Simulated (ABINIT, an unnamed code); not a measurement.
# LiHF2 (R-3m): G0W0 on several meshes in ABINIT, part 2 of 2

How does the mesh move the gap of LiHF2 (R-3m)?

ABINIT 10.8.3.22 (patched build); LDA and many-body steps on it, plane waves. Known limits of the many-body steps: not at the basis limit.

So far. Step 4 (4×4×4): The gap on the mesh goes from 8.10 eV to 12.98 eV, a correction of +4.88 eV. Step 5 (Empty states on the mesh, 6×6×6 mesh, 34 bands): On this mesh the gap is 8.102 eV.

## 6. Screening, 6×6×6 mesh, 30 bands, screening to 114.3 eV

This step: RPA screening on LDA, plane waves, norm-conserving pseudopotentials.

File run.abi:

```
acell 3*1.0 Angstrom
rprim 
  1.466983587415 0.846963369091 4.366688724100
  -1.466983587415 0.846963369091 4.366688724100
  0.000000000000 -1.693926738182 4.366688724100
ntypat 3
znucl 3 1 9
natom 4
typat 1 2 3 3
xred 
  0.000000000000 0.000000000000 0.000000000000
  0.500000000000 0.500000000000 0.500000000000
  0.413301880000 0.413301880000 0.413301880000
  0.586698120000 0.586698120000 0.586698120000
pp_dirpath "pseudos"
pseudos "Li.upf, H.upf, F.upf"
ecut 36
ngkpt 6 6 6
nshiftk 1
shiftk 0 0 0
kptopt 1
chksymbreak 0
istwfk *1
occopt 1
irdwfk 1
optdriver 3
nband 30
ecuteps 4.2
inclvkb 2
awtr 1
symchi 1
indata_prefix "in"
outdata_prefix "out"
tmpdata_prefix "tmp"
```

The run is started by

```bash
abinit run.abi > log
```

Numbers of over 12 decimals in the logs are rounded to 6 here.

Log:

```text
.Version 10.8.3.22 of ABINIT. v10.8.2 released Aug 2026.

 Symmetries : space group R-3 m (#166); Bravais hR (rhombohedral)
[... echo of the input left out ...]
== DATASET  1 ==================================================================
-   mpi_nproc: 1, omp_nthreads: -1 (-1 if OMP is not activated)

--- !DatasetInfo
iteration_state: {dtset: 1, }
dimensions: {natom: 4, nkpt: 32, mband: 30, nsppol: 1, nspinor: 1, nspden: 1, mpw: 2292, }
cutoff_energies: {ecut:  36.0, pawecutdg:  -1.0, }
electrons: {nelect:   1.80000000E+01, charge:   0.00000000E+00, occopt:   1.00000000E+00, tsmear:   1.00000000E-02, }

 SCREENING: Calculation of the susceptibility and dielectric matrices

 Based on a program developped by R.W. Godby, V. Olevano, G. Onida, and L. Reining.
 Incorporated in ABINIT by V. Olevano, G.-M. Rignanese, and M. Torrent.
.Using double precision arithmetic ; gwpc =  8

[... cell and pseudopotentials left out ...]
--------------------------------------------------------------------------------

 ==== K-mesh for the wavefunctions ====
 Number of points in the irreducible wedge :    32
[... list of points left out ...]
 Together with 12 symmetry operations and time-reversal symmetry
 yields   216 points in the full Brillouin Zone.

 ==== Q-mesh for the screening function ====
 Number of points in the irreducible wedge :    32
[... list of points left out ...]
 Together with 12 symmetry operations and time-reversal symmetry
 yields   216 points in the full Brillouin Zone.

 setmesh: FFT mesh size selected  =    32x   32x   32
          total number of points  =        32768

 vcoul_init : cutoff-mode = AUXILIARY_FUNCTION
 q-points for optical limit:   1
     1)      0.000010    0.000020    0.000030

- screening: taking advantage of time-reversal symmetry
- Maximum band index for partially occupied states nbvw = 9
- Remaining bands to be divided among processors   nbcw = 21
- Number of bands treated by each node ~21

 Number of electrons calculated from density =   18.0000; Expected =   18.0000
 average of density, n =  0.081937
 r_s =    1.4283
 omega_plasma =   27.6119 [eV]

 calculating chi0 at frequencies [eV] :
  1    0.000000E+00    0.000000E+00
  2    0.000000E+00    2.761194E+01

--------------------------------------------------------------------------------
  q-point number  1        q = ( 0.000000, 0.000000, 0.000000) [r.l.u.]
--------------------------------------------------------------------------------
[... chi0 elements left out ...]
 For q-point:  0.000010 0.000020 0.000030
  dielectric constant =   1.8899
  dielectric constant without local fields =   1.9677

  Average fulfillment of the sum rule on Im[epsilon] for q-point    1 :     30.83  [%]
[... wings left out ...]
  q-point number  2        q = ( 0.166667, 0.000000, 0.000000) [r.l.u.]
--------------------------------------------------------------------------------
[... chi0 elements left out ...]
  Average fulfillment of the sum rule on Im[epsilon] for q-point    2 :     47.96  [%]

 [... 30 further q-points ...]
```

This step gave:

* ε∞ with local fields, on this mesh, along the program's q direction: 1.890
* the same without local fields: 1.968
* plasma frequency: 27.61 eV
* plane waves in the screening matrix: 97

## 7. 6×6×6

This step: G0W0 on LDA, plane waves, norm-conserving pseudopotentials.

run.abi, as its differences from that of step 6:

```diff
@@ -25,8 +25,17 @@
 irdwfk 1
-optdriver 3
+optdriver 4
 nband 30
+gwcalctyp 0
+ecutsigx 36
+symsigma 1
+nkptgw 2
+kptgw 
+  0.5000000000 0.5000000000 0.5000000000
+  0.0000000000 0.0000000000 0.0000000000
+bdgw 
+  8 11
+  8 11
 ecuteps 4.2
-inclvkb 2
-awtr 1
-symchi 1
+irdscr 1
+ppmodel 1
 indata_prefix "in"
```

The run is started by

```bash
abinit run.abi > log
```

Log:

```text
.Version 10.8.3.22 of ABINIT. v10.8.2 released Aug 2026.

 Symmetries : space group R-3 m (#166); Bravais hR (rhombohedral)
[... echo of the input left out ...]
== DATASET  1 ==================================================================
-   mpi_nproc: 1, omp_nthreads: -1 (-1 if OMP is not activated)

--- !DatasetInfo
iteration_state: {dtset: 1, }
dimensions: {natom: 4, nkpt: 32, mband: 30, nsppol: 1, nspinor: 1, nspden: 1, mpw: 2292, }
cutoff_energies: {ecut:  36.0, pawecutdg:  -1.0, }
electrons: {nelect:   1.80000000E+01, charge:   0.00000000E+00, occopt:   1.00000000E+00, tsmear:   1.00000000E-02, }

 SIGMA: Calculation of the GW corrections

 Based on a program developped by R.W. Godby, V. Olevano, G. Onida, and L. Reining.
 Incorporated in ABINIT by V. Olevano, G.-M. Rignanese, and M. Torrent.
.Using double precision arithmetic ; gwpc =  8

[... cell and pseudopotentials left out ...]
--------------------------------------------------------------------------------

 ==== K-mesh for the wavefunctions ====
 Number of points in the irreducible wedge :    32
[... list of points left out ...]
 Together with 12 symmetry operations and time-reversal symmetry
 yields   216 points in the full Brillouin Zone.

 ==== Q-mesh for screening function ====
 Number of points in the irreducible wedge :    32
[... list of points left out ...]
 Together with 12 symmetry operations and time-reversal symmetry
 yields   216 points in the full Brillouin Zone.

 vcoul_init : cutoff-mode = AUXILIARY_FUNCTION
 q-points for optical limit:   1
     1)      0.000010    0.000020    0.000030
 setmesh: FFT mesh size selected  =    48x   48x   48
          total number of points  =       110592

 Number of electrons calculated from density =   18.0000; Expected =   18.0000
[...]
number of omega for Sigma on real axis              0
 max omega for Sigma on real axis  [eV]           0.00
 zcut for avoiding poles [eV]                     0.10

 EPSILON^-1 parameters (SCR file):
 dimension of the eps^-1 matrix on file             97
 dimension of the eps^-1 matrix used                97
 number of plane-waves for wavefunctions          2267
 number of bands                                    30
 number of q-points in IBZ                          32
 number of frequencies                               2
 number of real frequencies                          1
 number of imag frequencies                          1

 matrix elements of self-energy operator (all in [eV])

 Perturbative Calculation

--- !SelfEnergy_ee
iteration_state: {dtset: 1, }
kpoint     : [   0.500,    0.500,    0.500, ]
spin       : 1
KS_gap     :    8.980
QP_gap     :   14.036
Delta_QP_KS:    5.056
data: !SigmaeeData |
     Band     E0 <VxcDFT>   SigX SigC(E0)      Z dSigC/dE  Sig(E)    E-E0       E
        8  -2.764 -22.870 -31.125   5.042   0.831  -0.204 -25.539  -2.669  -5.433
        9  -2.764 -22.870 -31.125   5.042   0.831  -0.204 -25.539  -2.669  -5.433
       10   6.216 -10.500  -5.381  -2.463   0.899  -0.113  -8.113   2.387   8.604
[...]
--- !SelfEnergy_ee
iteration_state: {dtset: 1, }
kpoint     : [   0.000,    0.000,    0.000, ]
spin       : 1
KS_gap     :    8.306
QP_gap     :   13.282
Delta_QP_KS:    4.977
data: !SigmaeeData |
     Band     E0 <VxcDFT>   SigX SigC(E0)      Z dSigC/dE  Sig(E)    E-E0       E
[...]
10   5.338 -11.081  -6.098  -2.464   0.899  -0.112  -8.815   2.265   7.604
       11  10.038  -9.600  -3.812  -2.778   0.901  -0.110  -6.887   2.713  12.751

== END DATASET(S) ==============================================================
================================================================================

 -outvars: echo values of variables after computation  --------
           etotal      0.0000000000E+00
            nband          30
             nkpt          32
          spgroup         166
 [... the other variables as echoed above ...]

 Calculation completed.
```

This step gave:

```
G0W0 gap on the points computed              : 13.04 eV
starting gap on the mesh                     : 8.102 eV
k of the valence top                         : 0.5, 0.5, 0.5
k of the conduction bottom                   : 0, 0, 0
Z at the valence top                         : 0.831
Z at the conduction bottom                   : 0.899
least direct G0W0 gap on the computed points : 13.28 eV
```

Against G0W0 in ABINIT (4×4×4 mesh, 30 bands, screening to 114.3 eV, Godby-Needs plasmon pole), the gap moves by +0.052 eV.

## 8. The runs together

| run | mesh | bands | screening cutoff (eV) | DFT gap (eV) | gap on the mesh (eV) | direct (eV) | ε∞ used |
| --- | --- | --- | --- | --- | --- | --- | --- |
| 4×4×4 | 4×4×4 | 30 | 114.3 | 8.102 | 12.985 | 13.232 | 1.89 |
| 6×6×6 | 6×6×6 | 30 | 114.3 | 8.102 | 13.037 | 13.283 | 1.89 |

## 9. Summary of results

```json
{"4×4×4": "12.985 eV", "6×6×6": "13.037 eV", "known limits": "not at the basis limit"}
```

What this shows: 6×6×6: +0.052 eV against 4×4×4. Bands and cutoff are finite, so the gap is not at the basis limit. The miss can reach some tenths of an eV and take either sign; the mesh is an error of its own. In the G0W0 runs levels were corrected at 2 k points alone, so a gap called «on the mesh» is the least over those, and an edge elsewhere would be missed.

[Paths, hosts, dates, memory and timing lines, banners, echoed tables and standing remarks are left out of the program output.]

[Logs are printed without paths, hosts, clocks, repeated set-up lines and the standing remarks that a program may print on its own settings, such as how far it seeks lower states.]

[Runs of the session that timed out or met a known fault of the program may be left out.]

[Hosts, paths, dates, database ids (printed as entryN), source tags and the programs' standing remarks are cut or masked in the printed files.]

[G0W0 gaps are taken among the corrected bands and points alone; a level outside them can change the order at an edge.]

[Where the unnamed code stands beside ABINIT at settings called matched, ABINIT's density can come from a denser mesh and the files from another edition; pairs whose starting gaps differed by over 0.03 eV were left out, so agreement reads better than it is.]
